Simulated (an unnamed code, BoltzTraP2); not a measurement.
## Carriers in RaF2

Aim: where do the bands of RaF2 have their extrema, how heavy are electrons and holes, and what Seebeck coefficient follows?

Method: DFT PBEsol, scalar-relativistic, plane waves, PAW, in the unnamed code.

The database entry behind the starting cell is an old determination (1936), so it need not match the best structure at ambient conditions.

## (1) Starting point

Symmetry: Fm-3m, No. 225, cubic system. The conventional cell has a = 6.368 Å, b = 6.368 Å, c = 6.368 Å, α = 90.00°, β = 90.00°, γ = 90.00°. Nearest to Ra lie 8 F at 2.76 Å. F has 4 Ra at 2.76 Å nearest. Farther neighbours and most contacts between anions are not listed.

## (2) A first look on a coarse mesh

A cheap first run: it tells metal from semiconductor and sets the mesh and the occupations of what follows.

Contents of input.yaml:

```yaml
crystal:
  lattice:
    - [0.0, 3.184, 3.184]
    - [3.184, 0.0, 3.184]
    - [3.184, 3.184, 0.0]
  atoms:
    - { symbol: Ra, position: [0.0, 0.0, 0.0] }
    - { symbol: F, position: [0.25, 0.25, 0.25] }
    - { symbol: F, position: [0.75, 0.75, 0.75] }
kpoints:
  mp_grid: { grid: [6, 6, 6] }
hamiltonian:
  xc: pbesol
scf:
  occupations: { method: gaussian, width: 0.05 }
output:
  forces: true
  stress: true
  eigenvalues: true
```

On the command line:

```
dft run input.yaml --threads 4 --pin off --max-ram 9216MiB --backend cpu --events-out ev --progress --plain --runs-dir out
```

Numbers of over 12 decimals in the logs are rounded to 6 here.

What it wrote:

```text
Engine: dft, aarch64-unknown-linux-gnu
Pseudopotentials: kind: paw
Pseudopotential: Ra, paw, valence charge 20, recommended cutoff 540 eV (normal), Ra.paw
Pseudopotential: F, paw, valence charge 7, recommended cutoff 420 eV (normal), F.paw
Functional definition: PBEsol
  exchange = pbesol_x
  correlation = pbesol_c
Crystal: 3 atoms, lattice volume = 64.558 Å³
Basis set: ecut = 540 eV, 1837 PW (Γ), exchange–correlation on 80×80×80 points (8 copies of the dense FFT grid, shifted against one another)
Bands: 21, of which v1, the nominal top of the filled ones, is band 17 counted from 1 (16 counted from 0)
Symmetry: 48 space group operations
Space group: Fm-3m (ITA 225), of the structure as read, at distance tolerance 4.0e-5 Å
k-points: 16 of 216
Non-local potential: Ra, projectors of the file, l = 0: 3, l = 1: 3, l = 2: 3, l = 3: 3
Non-local potential: F, projectors of the file, l = 0: 2, l = 1: 2, l = 2: 1
PAW form: soft (Blöchl's): semilocal exchange-correlation on the pseudo side does not see the compensation charge
PAW frozen core: Ra, regenerated for the run's functional, and the local potential with it (the file was generated under x = pbe(κ = 0.804, μ = 0.219515), c = pbe(β = 0.066725))
PAW frozen core: F, regenerated for the run's functional, and the local potential with it (the file was generated under x = pbe(κ = 0.804, μ = 0.219515), c = pbe(β = 0.066725))
PAW one-centre angular grid: Ra, 590 points (default); XC on 64 Gauss nodes
PAW one-centre angular grid: F, 110 points (default); XC on 64 Gauss nodes
Initial density: superposition of atomic densities (chi_scale 0.1, normalization cell, long waves kept (reshape's long-wave potential 0.00 eV rms))
Initial wavefunctions: pseudopotential atomic-orbital guess
Functional: x = pbesol(κ = 0.804, μ = 0.123457), c = pbesol(β = 0.046)
SCF iter   1: F=—  HF=-16800.466273 eV  |F-HF|=—  |Δ(HF+E_count)|=         —  Δρ=2.34e-1  dr2=3.31e1  ethr=3.10e-3  ⟨swp⟩=9.8  Hψ=2264  notcnv=0
preconditioner: auto → none  [insulator: Δε(μ)=2.296 eV  Ē_g=12.792 eV  σ=0.050 eV  W_gap=1.00  n_scr=14 (ndim 8)  ℏωp=21.7 eV  f_vac=0.027  D(μ)=0.00/eV (n_scr^D=0)  ε∞_Penn≈3.9]
SCF iter   2: F=—  HF=-16797.099069 eV  |F-HF|=—  |Δ(HF+E_count)|=    3.37e0  Δρ=1.97e-1  dr2=1.60e1  ethr=3.10e-3  ⟨swp⟩=6.1  Hψ=1149  notcnv=0
SCF iter   3: F=—  HF=-16792.114797 eV  |F-HF|=—  |Δ(HF+E_count)|=    4.98e0  Δρ=3.14e-2  dr2=5.73e-1  ethr=3.10e-3  ⟨swp⟩=4.5  Hψ=906  notcnv=0
SCF iter   4: F=—  HF=-16792.065734 eV  |F-HF|=—  |Δ(HF+E_count)|=   4.91e-2  Δρ=1.65e-2  dr2=1.23e-1  ethr=1.69e-3  ⟨swp⟩=2.8  Hψ=721  notcnv=0
SCF iter   5: F=—  HF=-16792.040327 eV  |F-HF|=—  |Δ(HF+E_count)|=   2.54e-2  Δρ=1.41e-3  dr2=1.21e-3  ethr=3.62e-4  ⟨swp⟩=3.1  Hψ=646  notcnv=0
SCF iter   6: F=—  HF=-16792.041496 eV  |F-HF|=—  |Δ(HF+E_count)|=   1.17e-3  Δρ=3.10e-4  dr2=4.52e-5  ethr=3.56e-6  ⟨swp⟩=2.0  Hψ=570  notcnv=0
SCF iter   7: F=—  HF=-16792.041593 eV  |F-HF|=—  |Δ(HF+E_count)|=   9.72e-5  Δρ=5.82e-5  dr2=2.45e-6  ethr=1.33e-7  ⟨swp⟩=2.0  Hψ=478  notcnv=0
SCF iter   8: F=—  HF=-16792.041594 eV  |F-HF|=—  |Δ(HF+E_count)|=   5.23e-7  Δρ=2.67e-5  dr2=4.81e-7  ethr=7.20e-9  ⟨swp⟩=2.2  Hψ=468  notcnv=0
SCF iter   9: F=-16792.041594 eV  HF=-16792.041594 eV  |F-HF|=7.60e-9  |Δ(HF+E_count)|=   8.88e-8  Δρ=3.59e-6  dr2=1.04e-8  ethr=2.94e-10  ⟨swp⟩=9.4  Hψ=1993  notcnv=0
SCF 1 converged in 9 iterations: F = -16792.041594 eV  dr2 = 1.04e-8
  greatest PAW one-centre occupation: 0.994 electrons in one spin orbital (limit 2), on the Ra atom at site 0 (counted from 0), in its partial waves of l = 2
SCF converged after 9 iterations
Free energy (F): -16792.041594 eV
Harris-Foulkes:  -16792.041594 eV  (|F-HF|=7.60e-9)
Internal energy: -16792.041594 eV  (E = F + TS)
E sigma→0 (E₀):  -16792.041594 eV
Fermi energy:    7.623021 eV
--- Per-component energies (eV) ---
  E_band       = -599.301595
  E_kinetic    = 738.707426
  E_local      = -4094.707359  (includes V_loc(G=0)·N_el)
  E_nonlocal   = 636.222292
  E_hartree    = 1537.419168
  E_xc         = -752.977138
  E_vxc        = -400.772418  (∫ρ·V_xc dr)
  E_paw        = -11647.007378  (= ΣΔE_a)
  E_vpaw       = -553.587821  (= ΣTr[D̂ρ^β])
  E_aug_tail   = 0.001364  (compensation charges beyond the density's cutoff)
  E_ewald      = -3210.003068
  E_core_change = 0.303100  (= ΣΔE_core)
  E_smearing   = -0.000000  (= −TS)
  E_closure    = -0.000000  (closes the sum)
  Σ components = -16792.041594   (vs F -16792.041594, Δ=0.00e0)
--- Forces (eV/Å), atoms counted from 1 ---
  atom   1  Ra    -0.00000000     0.00000000     0.00000000
  atom   2  F     -0.00000000    -0.00000000     0.00000000
  atom   3  F     -0.00000000     0.00000000    -0.00000000
  max |Σ_I F_I| component: 4.63e-17 eV/Å
--- Stress (GPa, compression-positive) ---
       -0.961543       0.000000      -0.000000
        0.000000      -0.961543      -0.000000
       -0.000000      -0.000000      -0.961543
  P = ⅓ Tr σ = -0.9615 GPa (-9.615 kbar)
--- Band table (eV; the first three rows and the last of 16) ---
  k-point 0: bands = [... 13 lower, 3.1844, 4.4929, 4.4929, 4.4929, 10.6068, 14.3775, 14.3775, 16.4906]
  k-point 1: bands = [... 13 lower, 3.4772, 4.2961, 4.4854, 4.4854, 11.2816, 14.2843, 14.2843, 16.0759]
  k-point 2: bands = [... 13 lower, 3.9366, 4.1173, 4.5018, 4.5018, 12.5993, 14.1957, 14.1957, 14.9489]
  k-point 15: bands = [... 13 lower, 4.2837, 4.3144, 4.3769, 4.4454, 12.0357, 14.3666, 15.1077, 15.6390]
```

Wall time 0.8 s (4 threads of Arm Neoverse V2, shared host); peak memory 0.5 GiB.

Numbers from this step:

```yaml
free_energy: -16792.0416 eV
pressure: -0.9615 GPa
energy_per_atom: -5597.3472 eV
volume_per_atom: 21.52 Å³/atom
vbm_k: 0.1667, 0.3333, -0.5
cbm_k: 0, 0, 0
gap_on_the_ground_state_mesh: 5.969 eV
direct_gap_on_the_ground_state_mesh: 6.114 eV
```

The cell starts near rest (-1.0 GPa), and the mesh shows a gap of 5.97 eV.

## (3) Run at the given cell

The cell keeps its given size, so that the results do not carry the functional's error in volume. Symmetry or small forces leave the ions in place.

input.yaml: that of step 2 with these lines changed.

```diff
@@ -14,3 +14,3 @@
 scf:
-  occupations: { method: gaussian, width: 0.05 }
+  occupations: { method: gaussian, width: 0.02 }
 output:
@@ -19 +19,2 @@
   eigenvalues: true
+  populations: true
```

What it wrote:

```text
[...]
Crystal: 3 atoms, lattice volume = 64.558 Å³
Basis set: ecut = 540 eV, 1837 PW (Γ), exchange–correlation on 80×80×80 points (8 copies of the dense FFT grid, shifted against one another)
Bands: 21, of which v1, the nominal top of the filled ones, is band 17 counted from 1 (16 counted from 0)
Symmetry: 48 space group operations
[...]
k-points: 16 of 216
[...]
SCF iter   1: F=—  HF=-16800.466238 eV  |F-HF|=—  |Δ(HF+E_count)|=         —  Δρ=2.34e-1  dr2=3.31e1  ethr=3.10e-3  ⟨swp⟩=10.1  Hψ=2319  notcnv=0
[...]
SCF iter   9: F=-16792.041594 eV  HF=-16792.041594 eV  |F-HF|=6.86e-9  |Δ(HF+E_count)|=   8.56e-8  Δρ=3.39e-6  dr2=9.52e-9  ethr=2.94e-10  ⟨swp⟩=8.7  Hψ=1938  notcnv=0
SCF 1 converged in 9 iterations: F = -16792.041594 eV  dr2 = 9.52e-9
[...]
SCF converged after 9 iterations
Free energy (F): -16792.041594 eV
[...]
Internal energy: -16792.041594 eV  (E = F + TS)
E sigma→0 (E₀):  -16792.041594 eV
Fermi energy:    7.622464 eV
[...]
--- Stress (GPa, compression-positive) ---
       -0.961550       0.000000       0.000000
        0.000000      -0.961550       0.000000
       -0.000000      -0.000000      -0.961550
  P = ⅓ Tr σ = -0.9615 GPa (-9.615 kbar)
--- Band table (eV; the first three rows and the last of 16) ---
  k-point 0: bands = [... 13 lower, 3.1844, 4.4929, 4.4929, 4.4929, 10.6068, 14.3775, 14.3775, 16.4906]
  k-point 1: bands = [... 13 lower, 3.4772, 4.2961, 4.4854, 4.4854, 11.2816, 14.2843, 14.2843, 16.0759]
  k-point 2: bands = [... 13 lower, 3.9366, 4.1173, 4.5018, 4.5018, 12.5993, 14.1957, 14.1957, 14.9489]
  k-point 15: bands = [... 13 lower, 4.2837, 4.3144, 4.3769, 4.4454, 12.0357, 14.3666, 15.1077, 15.6390]
--- Löwdin populations: 3 sites ---
  site symbol       q [e]
     0     Ra     18.2139
     1      F      7.7825
     2      F      7.7825
  spilling = 0.006500 (of n_electrons = 34.000000)
```

Wall time 0.95 s (4 threads); peak memory 0.5 GiB; 3.1 s of CPU time.

At this level the gap is 5.97 eV on the k-mesh of the self-consistent run, which can miss the band edges.

## (4) Bands over the whole zone

A mesh of 16×16×16 points at fixed density shows where the extrema lie and feeds the interpolation.

input.yaml, the sections that differ from step 3:

```yaml
kpoints:
  mp_grid: { grid: [6, 6, 6] }
  band_path:
    path:
      - [[0.0, 0.0, 0.0], [0.5, 0.0, 0.5], [0.625, 0.25, 0.625]]
      - [[0.375, 0.375, 0.75], [0.0, 0.0, 0.0], [0.5, 0.5, 0.5], [0.5, 0.25, 0.75], [0.5, 0.0, 0.5]]
    npoints: 8
scf:
  occupations: { method: gaussian, width: 0.01 }
  n_extra_bands: 9
output:
  eigenvalues: true
  boltztrap: { nscf_kmesh: [16, 16, 16] }
checkpoint:
  read: start.run
  write: ck
  compress: false
  write_wavefunctions: false
  write_every: 100000
# crystal, hamiltonian: as in step 3
```

What it wrote:

```text
Warning: checkpoint.read: basis.xc_grid differs: saved 2, current 1 (points along each axis for each point of the dense box; where the key is left out runs that use forces, runs that use the stress, dielectric runs by a finite field, finite-displacement phonons, runs of phonons.displacement_patterns under a GGA or a meta-GGA, phonons by method: dfpt, dielectric runs by the response, runs on support functions, runs on [...]
[...]
Crystal: 3 atoms, lattice volume = 64.558 Å³
Basis set: ecut = 540 eV, 1837 PW (Γ)
Bands: 26, of which v1, the nominal top of the filled ones, is band 17 counted from 1 (16 counted from 0)
Symmetry: 48 space group operations
[...]
k-points: 16 of 216
[...]
iter 1 solved again at ethr=7.10e-7 eV; its pass at ethr=3.10e-3 eV (dr2=2.41e-4 eV) is discarded
SCF iter   1: F=—  HF=-16792.041656 eV  |F-HF|=—  |Δ(HF+E_count)|=         —  Δρ=2.97e-6  dr2=7.20e-9  ethr=7.10e-7  ⟨swp⟩=3.7  Hψ=3622  notcnv=0
eigensolver tolerance schedule: the retry pair's looser diagonalisation over-reported the residual by 33537.18 of it (diagonalisation noise at an unbounded share of the residual, at the tolerance the schedule requests for it); recorded, not acted on — ethr = c·dr2/N_el stays at c = 1.0e-1
[...]
SCF iter   2: F=—  HF=-16792.041653 eV  |F-HF|=—  |Δ(HF+E_count)|=   2.16e-6  Δρ=2.34e-6  dr2=1.30e-9  ethr=2.12e-11  ⟨swp⟩=6.2  Hψ=1758  notcnv=0
SCF iter   3: F=-16792.041653 eV  HF=-16792.041653 eV  |F-HF|=2.91e-11  |Δ(HF+E_count)|=  2.18e-10  Δρ=6.03e-7  dr2=2.77e-10  ethr=3.82e-12  ⟨swp⟩=1.0  Hψ=1072  notcnv=0
SCF 1 converged in 3 iterations: F = -16792.041653 eV  dr2 = 2.77e-10
[...]
NSCF: frozen V_eff on 50 k-points
[...]
SCF converged after 3 iterations
Free energy (F): -16792.041653 eV
[...]
Internal energy: -16792.041653 eV  (E = F + TS)
E sigma→0 (E₀):  -16792.041653 eV
Fermi energy:    7.622459 eV
[...]
--- Band table (eV; the first three rows and the last of 16) ---
  k-point 0: bands = [... 13 lower, 3.1845, 4.4930, 4.4930, 4.4930, 10.6069, 14.3775, 14.3775, 16.4907, ... 5 higher]
  k-point 1: bands = [... 13 lower, 3.4773, 4.2962, 4.4855, 4.4855, 11.2816, 14.2844, 14.2844, 16.0760, ... 5 higher]
  k-point 2: bands = [... 13 lower, 3.9367, 4.1174, 4.5019, 4.5019, 12.5994, 14.1958, 14.1958, 14.9489, ... 5 higher]
  k-point 15: bands = [... 13 lower, 4.2838, 4.3145, 4.3770, 4.4455, 12.0357, 14.3666, 15.1077, 15.6390, ... 5 higher]
```

The job ended after 3.7 s (4 threads; peak memory 0.55 GiB).

Numbers from this step:

- free energy: -16792.0417 eV

The electronic bands at the labelled points (eV, zero at the Fermi level of the run; v1 is the highest filled band, c1 the lowest empty one):

```tsv
point	v4	v3	v2	v1	c1	c2	c3	c4
Γ	-4.44	-3.13	-3.13	-3.13	2.98	6.75	6.75	8.87
halfway	-3.91	-3.90	-3.03	-3.03	4.58	6.09	7.36	7.52
X	-3.42	-3.28	-3.09	-3.09	4.23	6.30	8.65	9.56
halfway	-3.34	-3.29	-3.15	-3.11	4.30	6.42	8.11	8.96
U	-3.33	-3.32	-3.18	-3.15	4.50	6.66	7.41	8.19
jump to K	-3.33	-3.32	-3.18	-3.15	4.50	6.66	7.41	8.19
halfway	-3.78	-3.69	-3.21	-2.99	4.76	6.43	6.51	7.87
Γ	-4.44	-3.13	-3.13	-3.13	2.98	6.75	6.75	8.87
halfway	-3.86	-3.48	-3.13	-3.13	4.32	6.60	6.60	7.96
L	-3.77	-3.25	-3.09	-3.09	5.92	6.25	6.56	6.56
halfway	-3.74	-3.28	-3.13	-3.06	4.97	6.55	6.89	7.57
W	-3.33	-3.31	-3.26	-3.26	4.49	7.21	7.29	7.29
halfway	-3.37	-3.30	-3.19	-3.14	4.35	6.55	7.78	8.45
X	-3.42	-3.28	-3.09	-3.09	4.23	6.30	8.65	9.56
```

The electronic bands as a text plot (rows in eV, shown from -4.5 to 6.6 only):

```
    6.3 |  +++     ++++++     +++++             ++  +++      ++++
    5.9 |     ++                                ++++
    5.4 |                                      +    ++
    4.9 |                  ++++++            ++       ++
    4.5 |     +++++++  ++++                 +           ++++++++
    4.0 |    +       ++          ++        +                    +
    3.6 |  ++                      ++    ++
    3.1 |++                          ++++
    2.6 |
    2.2 |
    1.7 |
    1.2 |
    0.8 |
    0.3 |
   -0.1 |
   -0.6 |
   -1.1 |
   -1.5 |
   -2.0 |
   -2.5 |
   -2.9 |************************************************    ****
   -3.4 | ***     ********************  *************************
   -3.8 |    ******        ********         ************
   -4.3 |*****  ************    *****************      **********
         Γ           X  U|K            Γ         L        W     X
```

On this path the gap is indirect, 5.94 eV, with the valence top between K and Γ and the conduction bottom at Γ. The least direct gap is 6.11 eV.

## (5) Locating the extrema

An extremum need not lie on a mesh point. Small steps around each candidate give slope and curvature, and a Newton step moves towards the true extremum.

input.yaml, the sections that differ from step 4:

```yaml
kpoints:
  mp_grid: { grid: [6, 6, 6] }
output:
  eigenvalues: true
  eigenstates:
    kpoints:
      - [0.0, 0.25, -0.25]
      - [0.0, 0.277063294, -0.222936706]
      - [0.027063294, 0.25, -0.222936706]
      - [0.027063294, 0.277063294, -0.25]
      - [0.019136639, 0.269136639, -0.211726723]
      - [-0.019136639, 0.269136639, -0.25]
      - [0.019136639, 0.288273277, -0.230863361]
      - [-0.019136639, 0.25, -0.230863361]
      - [0.038273277, 0.269136639, -0.230863361]
      - [0.0, 0.230863361, -0.230863361]
      - [0.0, 0.222936706, -0.277063294]
      - [-0.027063294, 0.25, -0.277063294]
      - [-0.027063294, 0.222936706, -0.25]
      - [-0.019136639, 0.230863361, -0.288273277]
      - [0.019136639, 0.230863361, -0.25]
      - [-0.019136639, 0.211726723, -0.269136639]
      - [0.019136639, 0.25, -0.269136639]
      - [-0.038273277, 0.230863361, -0.269136639]
      - [0.0, 0.269136639, -0.269136639]
# crystal, hamiltonian, scf, checkpoint: as in step 4
```

What it wrote:

```text
[...]
Crystal: 3 atoms, lattice volume = 64.558 Å³
Basis set: ecut = 540 eV, 1837 PW (Γ)
Bands: 26, of which v1, the nominal top of the filled ones, is band 17 counted from 1 (16 counted from 0)
Symmetry: 48 space group operations
[...]
k-points: 16 of 216
[...]
SCF iter   3: F=-16792.041653 eV  HF=-16792.041653 eV  |F-HF|=2.91e-11  |Δ(HF+E_count)|=  2.18e-10  Δρ=6.03e-7  dr2=2.77e-10  ethr=3.82e-12  ⟨swp⟩=1.0  Hψ=1072  notcnv=0
SCF 1 converged in 3 iterations: F = -16792.041653 eV  dr2 = 2.77e-10
[...]
SCF converged after 3 iterations
Free energy (F): -16792.041653 eV
[...]
Internal energy: -16792.041653 eV  (E = F + TS)
E sigma→0 (E₀):  -16792.041653 eV
Fermi energy:    7.622459 eV
[...]
--- Band table (eV; the first three rows and the last of 16) ---
  k-point 0: bands = [... 13 lower, 3.1845, 4.4930, 4.4930, 4.4930, 10.6069, 14.3775, 14.3775, 16.4907, ... 5 higher]
  k-point 1: bands = [... 13 lower, 3.4773, 4.2962, 4.4855, 4.4855, 11.2816, 14.2844, 14.2844, 16.0760, ... 5 higher]
  k-point 2: bands = [... 13 lower, 3.9367, 4.1174, 4.5019, 4.5019, 12.5994, 14.1958, 14.1958, 14.9489, ... 5 higher]
  k-point 15: bands = [... 13 lower, 4.2838, 4.3145, 4.3770, 4.4455, 12.0357, 14.3666, 15.1077, 15.6390, ... 5 higher]
```

Wall time 0.96 s (4 threads); peak memory 0.48 GiB; 3.2 s of CPU time.

## (6) Search between mesh points

input.yaml, the sections that differ from step 5:

```yaml
output:
  eigenvalues: true
  eigenstates:
    kpoints:
      - [0.0, 0.244024188, -0.244024188]
      - [0.0, 0.253045286, -0.23500309]
      - [0.009021098, 0.244024188, -0.23500309]
      - [0.009021098, 0.253045286, -0.244024188]
      - [0.00637888, 0.250403067, -0.231266428]
      - [-0.00637888, 0.250403067, -0.244024188]
      - [0.00637888, 0.256781947, -0.237645308]
      - [-0.00637888, 0.244024188, -0.237645308]
      - [0.012757759, 0.250403067, -0.237645308]
      - [0.0, 0.237645308, -0.237645308]
      - [0.0, 0.23500309, -0.253045286]
      - [-0.009021098, 0.244024188, -0.253045286]
      - [-0.009021098, 0.23500309, -0.244024188]
      - [-0.00637888, 0.237645308, -0.256781947]
      - [0.00637888, 0.237645308, -0.244024188]
      - [-0.00637888, 0.231266428, -0.250403067]
      - [0.00637888, 0.244024188, -0.250403067]
      - [-0.012757759, 0.237645308, -0.250403067]
      - [0.0, 0.250403067, -0.250403067]
# crystal, kpoints, hamiltonian, scf, checkpoint: as in step 5
```

What it wrote:

```text
[...]
Crystal: 3 atoms, lattice volume = 64.558 Å³
Basis set: ecut = 540 eV, 1837 PW (Γ)
Bands: 26, of which v1, the nominal top of the filled ones, is band 17 counted from 1 (16 counted from 0)
Symmetry: 48 space group operations
[...]
k-points: 16 of 216
[...]
--- Band table (eV; the first three rows and the last of 16) ---
  k-point 0: bands = [... 13 lower, 3.1845, 4.4930, 4.4930, 4.4930, 10.6069, 14.3775, 14.3775, 16.4907, ... 5 higher]
  k-point 1: bands = [... 13 lower, 3.4773, 4.2962, 4.4855, 4.4855, 11.2816, 14.2844, 14.2844, 16.0760, ... 5 higher]
  k-point 2: bands = [... 13 lower, 3.9367, 4.1174, 4.5019, 4.5019, 12.5994, 14.1958, 14.1958, 14.9489, ... 5 higher]
  k-point 15: bands = [... 13 lower, 4.2838, 4.3145, 4.3770, 4.4455, 12.0357, 14.3666, 15.1077, 15.6390, ... 5 higher]
[key lines of the parts left out:]
SCF converged after 3 iterations
Free energy (F): -16792.041653 eV
Fermi energy:    7.622459 eV
```

Elapsed: 1 s, on 4 threads; peak memory 0.48 GiB.

(Part 1 of 2 ends here.)

[Launcher and loader lines and one remark on files are left out of these logs.]

[Logs are printed without paths, hosts, clocks, repeated set-up lines and the standing remarks that a program may print on its own settings, such as how far it seeks lower states.]

[Hosts, paths, dates, database ids (printed as entryN), source tags and the programs' standing remarks are cut or masked in the printed files.]
